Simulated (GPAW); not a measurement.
# Optical response of ZnO (zincite)

Aim: the dielectric function of ZnO (zincite), and the optical constants that follow from it.

Calculated with GPAW 26.7.0; DFT, PBE, plane-wave PAW (GPAW data sets), scalar-relativistic, RPA, optical limit.

Report form: the programs' logs are mostly left out.

## Step 1: Set-up

It takes space group P6_3mc (No. 186, hexagonal). The conventional cell has a = 3.249 Å, b = 3.249 Å, c = 5.206 Å, α = 90.00°, β = 90.00°, γ = 120.00°. Nearest to Zn lie 4 O at 1.97 to 1.98 Å. Nearest to O lie 4 Zn at 1.97 to 1.98 Å. Farther neighbours and most contacts between anions are not listed.

## Step 2: Ground state

First the ground state: is it a metal or has it a gap?

This step: DFT, PBE, plane-wave PAW (GPAW data sets), scalar-relativistic, ground state (GPAW 26.7.0).

Input file gs.py:

```python
from ase import Atoms
from ase.dft.bandgap import bandgap
from gpaw import GPAW, PW, FermiDirac

atoms = Atoms(['Zn', 'Zn', 'O', 'O'],
              cell=[[3.249308000000, 0.000000000000, 0.000000000000],
                    [-1.624654000000, 2.813983272700, 0.000000000000],
                    [0.000000000000, 0.000000000000, 5.205709000000]],
              scaled_positions=[[0.666666666700, 0.333333333300, 0.000000000000],
                                [0.333333333300, 0.666666666700, 0.500000000000],
                                [0.333333333300, 0.666666666700, 0.879010000000],
                                [0.666666666700, 0.333333333300, 0.379010000000]],
              pbc=[True, True, True])
atoms.calc = GPAW(mode=PW(550), xc='PBE', kpts={'size': (9, 9, 5), 'gamma': True},
                  occupations=FermiDirac(0.05), maxiter=150, txt='gs.txt')
print('energy (eV)', atoms.get_potential_energy())
print('Fermi level (eV)', atoms.calc.get_fermi_level())
print('valence electrons', atoms.calc.get_number_of_electrons())
print('gap (eV)', bandgap(atoms.calc, output=None)[0])
print('direct gap (eV)', bandgap(atoms.calc, direct=True, output=None)[0])
atoms.calc.write('gs.gpw')
```

Launch:

```console
$ OMP_NUM_THREADS=1 python gs.py
```

It took 35 s on 1 thread of Arm Neoverse V2, shared host; peak memory 0.18 GiB.

Read-outs, printed or worked out from the files:

* energy: -18.09 eV
* Fermi energy: 4.352 eV
* gap on the k-mesh: 0.7837 eV
* direct gap on the mesh: 0.7837 eV
* electrons: 36

There is a gap, 0.78 eV on this mesh (points off the mesh can give less), so no carriers' term is needed.

## Step 3: Bands for the response

At the fixed density, many empty bands are solved on the mesh of the response, since the spectrum sums over them.

This step: DFT, PBE, plane-wave PAW (GPAW data sets), scalar-relativistic, bands at fixed density (GPAW 26.7.0).

Input file nscf.py:

```python
from ase.dft.bandgap import bandgap
from gpaw import GPAW, FermiDirac

calc = GPAW('gs.gpw').fixed_density(kpts={'size': (12, 12, 7), 'gamma': True}, nbands=52, convergence={'bands': 46},
                                    occupations=FermiDirac(0.001), txt='nscf.txt')
print('gap (eV)', bandgap(calc, output=None)[0])
print('direct gap (eV)', bandgap(calc, direct=True, output=None)[0])
print('top band over the Fermi level (eV)', min(calc.get_eigenvalues(kpt=k)[45] for k in range(len(calc.get_ibz_k_points()))) - calc.get_fermi_level())
calc.write('full.gpw', mode='all')
```

Launch:

```console
$ OMP_NUM_THREADS=1 python nscf.py
```

It took 3.6 min on 1 thread; peak memory 0.32 GiB.

## Step 4: Dielectric function, RPA

Transitions between filled and empty bands, summed over the zone, give the optical response, so mesh, band count and broadening shape it.

The induced potential is part of this response.

This step: DFT, PBE, plane-wave PAW (GPAW data sets), scalar-relativistic, RPA, optical limit (GPAW 26.7.0).

Input file df.py:

```python
from gpaw.response.df import DielectricFunction

df = DielectricFunction('full.gpw', frequencies={'type': 'nonlinear', 'domega0': 0.03, 'omega2': 8},
                        ecut=70,
                        eta=0.12,
                        nbands=46,
                        txt='df.txt')
for direction in ['x', 'z']:
    df.get_dielectric_function(xc='RPA', direction=direction, filename=f'df_{direction}.csv')
```

Launch:

```console
$ OMP_NUM_THREADS=1 python df.py
```

Wall time 28 s (1 thread); peak memory 0.34 GiB.

This step gave:

| Item | Value |
| --- | --- |
| electronic dielectric constant ε∞, mean over x, y and z (by symmetry where fewer were run) | 5.33 |

Some rows of df_x.csv (energy; Re and Im without local fields; Re and Im with them):

```text
0.000000, 5.502064, -0.000000, 5.345891, 0.000000
0.429336, 5.778636, 0.227525, 5.622647, 0.227688
0.878195, 4.616762, 1.350280, 4.457582, 1.354436
1.347938, 5.426527, 2.324088, 5.276340, 2.323469
1.840057, 3.853745, 2.284219, 3.702406, 2.307797
2.356191, 4.692097, 1.634169, 4.527929, 1.633781
2.898142, 3.450691, 0.908467, 3.251897, 0.921808
3.467895, 3.868419, 1.973312, 3.690297, 1.992539
4.067647, 3.985024, 1.416716, 3.770538, 1.420290
4.699832, 3.695100, 1.772419, 3.456769, 1.780928
5.367152, 3.737237, 1.518659, 3.462638, 1.508372
6.072622, 3.704806, 2.731888, 3.427909, 2.686741
6.819608, 3.432153, 2.600057, 3.098052, 2.499256
7.611886, 2.792253, 2.210061, 2.454798, 2.069512
8.453705, 3.271071, 2.249350, 2.857645, 1.986369
9.349861, 3.590979, 2.969439, 3.215459, 2.504183
10.305790, 2.335747, 4.810752, 2.371439, 4.162752
11.327680, 0.874504, 3.539062, 0.923053, 3.127348
12.422601, 0.827273, 3.332586, 0.869135, 2.762895
13.598673, 0.036517, 3.446944, 0.578609, 2.973200
```

The Im ε has structure finer than the step of the table below, so its rows give means over 0.25 eV, whole bins alone (the curve runs from 0 to 14.0 eV). Peaks (eV: height): E ∥ x 1.382: 2.43, 1.804: 2.47, 2.663: 2.28, 6.021: 2.69, 7.210: 2.79, 10.306: 4.16, 11.944: 3.29; E ∥ z 1.486: 2.85, 5.918: 3.29, 6.930: 3.47, 8.087: 2.76, 10.735: 3.43, 12.181: 4.13, 13.686: 4.00.

Sum at mesh points, not converged in k; values under the direct gap are tails of Lorentzian lines. Table of Im ε by photon energy; means over each step:

| photon energy (eV) | E ∥ x | E ∥ z |
| --- | --- | --- |
| 0.25 | 0.0980 | 0.0736 |
| 0.50 | 0.381 | 0.245 |
| 0.75 | 1.53 | 1.15 |
| 1.00 | 0.851 | 1.04 |
| 1.25 | 1.49 | 1.01 |
| 1.50 | 1.76 | 2.34 |
| 1.75 | 2.04 | 1.78 |
| 2.00 | 1.28 | 1.38 |
| 2.25 | 1.40 | 1.60 |
| 2.50 | 2.09 | 2.33 |
| 2.75 | 1.77 | 1.87 |
| 3.00 | 0.911 | 0.968 |
| 3.25 | 1.60 | 1.62 |
| 3.50 | 1.93 | 2.33 |
| 3.75 | 1.49 | 1.48 |
| 4.00 | 1.27 | 1.40 |
| 4.25 | 1.46 | 1.36 |
| 4.50 | 1.65 | 1.96 |
| 4.75 | 1.68 | 1.70 |
| 5.00 | 1.75 | 1.90 |
| 5.25 | 1.70 | 1.58 |
| 5.50 | 1.48 | 1.28 |
| 5.75 | 2.06 | 2.19 |
| 6.00 | 2.64 | 2.92 |
| 6.25 | 2.38 | 1.99 |
| 6.50 | 2.35 | 2.54 |
| 6.75 | 2.59 | 2.98 |
| 7.00 | 2.73 | 3.21 |
| 7.25 | 2.66 | 2.77 |
| 7.50 | 2.19 | 2.56 |
| 7.75 | 2.09 | 2.01 |
| 8.00 | 2.21 | 2.43 |
| 8.25 | 1.85 | 2.32 |
| 8.50 | 1.99 | 2.26 |
| 8.75 | 2.01 | 2.28 |
| 9.00 | 2.17 | 2.38 |
| 9.25 | 2.38 | 2.64 |
| 9.50 | 2.67 | 2.29 |
| 9.75 | 3.07 | 2.09 |
| 10.00 | 3.57 | 1.94 |
| 10.25 | 4.06 | 2.34 |
| 10.50 | 3.84 | 2.86 |
| 10.75 | 3.85 | 3.31 |
| 11.00 | 3.72 | 2.87 |
| 11.25 | 3.27 | 2.95 |
| 11.50 | 2.91 | 2.91 |
| 11.75 | 3.06 | 3.19 |
| 12.00 | 3.22 | 3.64 |
| 12.25 | 3.00 | 4.02 |
| 12.50 | 2.93 | 3.93 |
| 12.75 | 3.01 | 3.65 |
| 13.00 | 2.90 | 3.74 |
| 13.25 | 2.76 | 3.37 |
| 13.50 | 2.81 | 3.46 |
| 13.75 | 3.06 | 3.80 |

The reflectivity at normal incidence has structure finer than the step of the table below, so its rows give means over 0.5 eV, whole bins alone (the curve runs from 0 to 14.0 eV). Peaks (eV: height): E ∥ x 0.72: 18.5, 1.31: 18.3, 1.73: 16.5, 5.92: 15.6, 10.38: 21.3, 10.88: 21.8, 12.26: 19.9; E ∥ z 0.78: 18.4, 1.42: 19.5, 2.47: 16.8, 5.92: 17.9, 6.93: 17.8, 10.74: 17.7, 13.08: 24.8.

Sum at mesh points, not converged in k. Table of reflectivity at normal incidence by photon energy; means over each step:

| photon energy (eV) | E ∥ x (%) | E ∥ z (%) |
| --- | --- | --- |
| 0.5 | 17.1 | 16.7 |
| 1.0 | 15.4 | 15.8 |
| 1.5 | 15.8 | 16.6 |
| 2.0 | 13.0 | 13.9 |
| 2.5 | 14.2 | 14.6 |
| 3.0 | 11.2 | 11.5 |
| 3.5 | 12.7 | 13.4 |
| 4.0 | 11.1 | 11.1 |
| 4.5 | 12.4 | 12.9 |
| 5.0 | 12.2 | 12.0 |
| 5.5 | 12.4 | 12.3 |
| 6.0 | 15.0 | 15.3 |
| 6.5 | 13.8 | 14.8 |
| 7.0 | 14.5 | 16.2 |
| 7.5 | 12.0 | 12.9 |
| 8.0 | 11.4 | 12.6 |
| 8.5 | 11.1 | 11.9 |
| 9.0 | 12.6 | 12.8 |
| 9.5 | 14.9 | 12.3 |
| 10.0 | 18.4 | 11.1 |
| 10.5 | 20.3 | 15.2 |
| 11.0 | 21.2 | 15.8 |
| 11.5 | 17.8 | 15.6 |
| 12.0 | 19.2 | 19.0 |
| 12.5 | 18.9 | 22.4 |
| 13.0 | 20.0 | 23.7 |
| 13.5 | 19.9 | 24.2 |

The loss function −Im 1/ε at q → 0 has structure finer than the step of the table below, so its rows give means over 0.25 eV, whole bins alone (the curve runs from 0 to 14.0 eV). Peaks (eV: height): E ∥ x 0.845: 0.0698, 1.876: 0.125, 2.741: 0.155, 3.636: 0.128, 7.323: 0.221, 13.339: 0.363; E ∥ z 3.594: 0.165, 6.073: 0.172, 7.612: 0.251, 8.269: 0.242, 9.416: 0.251, 10.955: 0.245, 13.339: 0.310.

Sum at mesh points, not converged in k; values under the direct gap are tails of Lorentzian lines. Loss function −Im 1/ε at q → 0 against energy loss; means over each step:

| energy loss (eV) | E ∥ x | E ∥ z |
| --- | --- | --- |
| 0.25 | 0.00329 | 0.00254 |
| 0.50 | 0.0111 | 0.00761 |
| 0.75 | 0.0492 | 0.0329 |
| 1.00 | 0.0366 | 0.0428 |
| 1.25 | 0.0450 | 0.0295 |
| 1.50 | 0.0779 | 0.0844 |
| 1.75 | 0.0873 | 0.0782 |
| 2.00 | 0.0820 | 0.0761 |
| 2.25 | 0.0652 | 0.0695 |
| 2.50 | 0.0979 | 0.104 |
| 2.75 | 0.134 | 0.130 |
| 3.00 | 0.0627 | 0.0727 |
| 3.25 | 0.0804 | 0.0717 |
| 3.50 | 0.116 | 0.133 |
| 3.75 | 0.117 | 0.118 |
| 4.00 | 0.0855 | 0.0970 |
| 4.25 | 0.0914 | 0.0870 |
| 4.50 | 0.0989 | 0.104 |
| 4.75 | 0.110 | 0.123 |
| 5.00 | 0.107 | 0.113 |
| 5.25 | 0.118 | 0.123 |
| 5.50 | 0.0919 | 0.0810 |
| 5.75 | 0.0957 | 0.0847 |
| 6.00 | 0.131 | 0.153 |
| 6.25 | 0.154 | 0.140 |
| 6.50 | 0.139 | 0.118 |
| 6.75 | 0.157 | 0.146 |
| 7.00 | 0.170 | 0.186 |
| 7.25 | 0.205 | 0.211 |
| 7.50 | 0.210 | 0.229 |
| 7.75 | 0.188 | 0.212 |
| 8.00 | 0.200 | 0.182 |
| 8.25 | 0.186 | 0.227 |
| 8.50 | 0.168 | 0.198 |
| 8.75 | 0.157 | 0.208 |
| 9.00 | 0.156 | 0.198 |
| 9.25 | 0.149 | 0.220 |
| 9.50 | 0.150 | 0.247 |
| 9.75 | 0.153 | 0.232 |
| 10.00 | 0.157 | 0.193 |
| 10.25 | 0.178 | 0.172 |
| 10.50 | 0.213 | 0.172 |
| 10.75 | 0.216 | 0.205 |
| 11.00 | 0.247 | 0.235 |
| 11.25 | 0.285 | 0.229 |
| 11.50 | 0.307 | 0.220 |
| 11.75 | 0.279 | 0.214 |
| 12.00 | 0.286 | 0.201 |
| 12.25 | 0.315 | 0.217 |
| 12.50 | 0.314 | 0.238 |
| 12.75 | 0.319 | 0.261 |
| 13.00 | 0.334 | 0.262 |
| 13.25 | 0.354 | 0.296 |
| 13.50 | 0.343 | 0.285 |
| 13.75 | 0.323 | 0.260 |

The Im ε, E ∥ x has structure finer than the step of the table below, so its rows give means over 0.25 eV, whole bins alone (the curve runs from 0 to 14.0 eV). Peaks (eV: height): without local fields 0.780: 1.98, 1.382: 2.43, 1.804: 2.46, 2.663: 2.25, 7.210: 2.92, 10.306: 4.81, 11.944: 3.80; with local fields 1.382: 2.43, 1.804: 2.47, 2.663: 2.28, 6.021: 2.69, 7.210: 2.79, 10.306: 4.16, 11.944: 3.29.

Sum at mesh points, not converged in k; values under the direct gap are tails of Lorentzian lines. The Im ε, E ∥ x by photon energy; means over each step:

| photon energy (eV) | without local fields | with local fields |
| --- | --- | --- |
| 0.25 | 0.0979 | 0.0980 |
| 0.50 | 0.380 | 0.381 |
| 0.75 | 1.53 | 1.53 |
| 1.00 | 0.850 | 0.851 |
| 1.25 | 1.50 | 1.49 |
| 1.50 | 1.75 | 1.76 |
| 1.75 | 2.04 | 2.04 |
| 2.00 | 1.27 | 1.28 |
| 2.25 | 1.39 | 1.40 |
| 2.50 | 2.08 | 2.09 |
| 2.75 | 1.73 | 1.77 |
| 3.00 | 0.905 | 0.911 |
| 3.25 | 1.60 | 1.60 |
| 3.50 | 1.91 | 1.93 |
| 3.75 | 1.47 | 1.49 |
| 4.00 | 1.27 | 1.27 |
| 4.25 | 1.46 | 1.46 |
| 4.50 | 1.65 | 1.65 |
| 4.75 | 1.68 | 1.68 |
| 5.00 | 1.77 | 1.75 |
| 5.25 | 1.70 | 1.70 |
| 5.50 | 1.50 | 1.48 |
| 5.75 | 2.12 | 2.06 |
| 6.00 | 2.69 | 2.64 |
| 6.25 | 2.42 | 2.38 |
| 6.50 | 2.43 | 2.35 |
| 6.75 | 2.68 | 2.59 |
| 7.00 | 2.85 | 2.73 |
| 7.25 | 2.79 | 2.66 |
| 7.50 | 2.33 | 2.19 |
| 7.75 | 2.25 | 2.09 |
| 8.00 | 2.39 | 2.21 |
| 8.25 | 2.04 | 1.85 |
| 8.50 | 2.25 | 1.99 |
| 8.75 | 2.30 | 2.01 |
| 9.00 | 2.53 | 2.17 |
| 9.25 | 2.83 | 2.38 |
| 9.50 | 3.18 | 2.67 |
| 9.75 | 3.64 | 3.07 |
| 10.00 | 4.26 | 3.57 |
| 10.25 | 4.72 | 4.06 |
| 10.50 | 4.35 | 3.84 |
| 10.75 | 4.37 | 3.85 |
| 11.00 | 4.21 | 3.72 |
| 11.25 | 3.68 | 3.27 |
| 11.50 | 3.31 | 2.91 |
| 11.75 | 3.52 | 3.06 |
| 12.00 | 3.72 | 3.22 |
| 12.25 | 3.52 | 3.00 |
| 12.50 | 3.56 | 2.93 |
| 12.75 | 3.60 | 3.01 |
| 13.00 | 3.41 | 2.90 |
| 13.25 | 3.19 | 2.76 |
| 13.50 | 3.28 | 2.81 |
| 13.75 | 3.39 | 3.06 |

At chosen wavelengths:

| wavelength (nm) | n x | k x | R (%) x | 1/α x | n z | k z | R (%) z | 1/α z |
| --- | --- | --- | --- | --- | --- | --- | --- | --- |
| 1550 | 2.28 | 0.424 | 16.7 | 291 nm | 2.44 | 0.317 | 18.2 | 388 nm |
| 800 | 2.10 | 0.328 | 13.5 | 194 nm | 2.09 | 0.544 | 15.0 | 117 nm |
| 633 | 1.91 | 0.341 | 11.0 | 148 nm | 1.98 | 0.357 | 12.1 | 141 nm |
| 450 | 1.78 | 0.505 | 10.9 | 71 nm | 1.90 | 0.522 | 12.5 | 69 nm |
| 405 | 2.02 | 0.227 | 11.9 | 142 nm | 1.99 | 0.212 | 11.3 | 152 nm |
| 365 | 2.03 | 0.475 | 13.6 | 61 nm | 2.10 | 0.526 | 15.1 | 55 nm |
| 308 | 1.97 | 0.328 | 11.7 | 75 nm | 1.93 | 0.347 | 11.3 | 71 nm |

Below the direct gap, k and the depth come from the tails of the Lorentzian lines, not from transitions.

Rows near the edge hang on the gap, which this functional as a rule makes too small, and phonon-assisted absorption is left out.

## Step 5: Results

| Item | Value |
| --- | --- |
| electronic dielectric constant ε∞, mean over x, y and z (by symmetry where fewer were run) (RPA) | 5.33 |

At this level (PBE, RPA) ZnO has a mean ε∞ = 5.33 and n = 2.28 at 1550 nm (E ∥ x). On the mesh the gap is 0.78 eV and the least direct gap 0.78 eV. Local fields change the static value along x from 5.50 to 5.35 (-3 %). The static values by axis are 5.35 (x), 5.30 (z). Excitons and phonon-assisted transitions are missing; PBE gaps are as a rule too small, which pulls the onset down and ε∞ up. In this version of GPAW the matrix elements of the optical limit are incomplete, which can lower ε − 1 by up to a tenth where first-row anions or d states rule, and shift it by more in d metals. The sum runs over mesh points 0.19 Å⁻¹ apart with no interpolation, so peaks are partly noise of the mesh; over so small a direct gap single mesh points weigh heavily, so ε∞, n and their changes from run to run can be far off.

[Machine, clock and banner lines and Python warnings are left out of the logs.]

[Logs are printed without paths, hosts, clocks, repeated set-up lines and the standing remarks that a program may print on its own settings, such as how far it seeks lower states.]

[Hosts, paths, dates, database ids (printed as entryN), source tags and the programs' standing remarks are cut or masked in the printed files.]
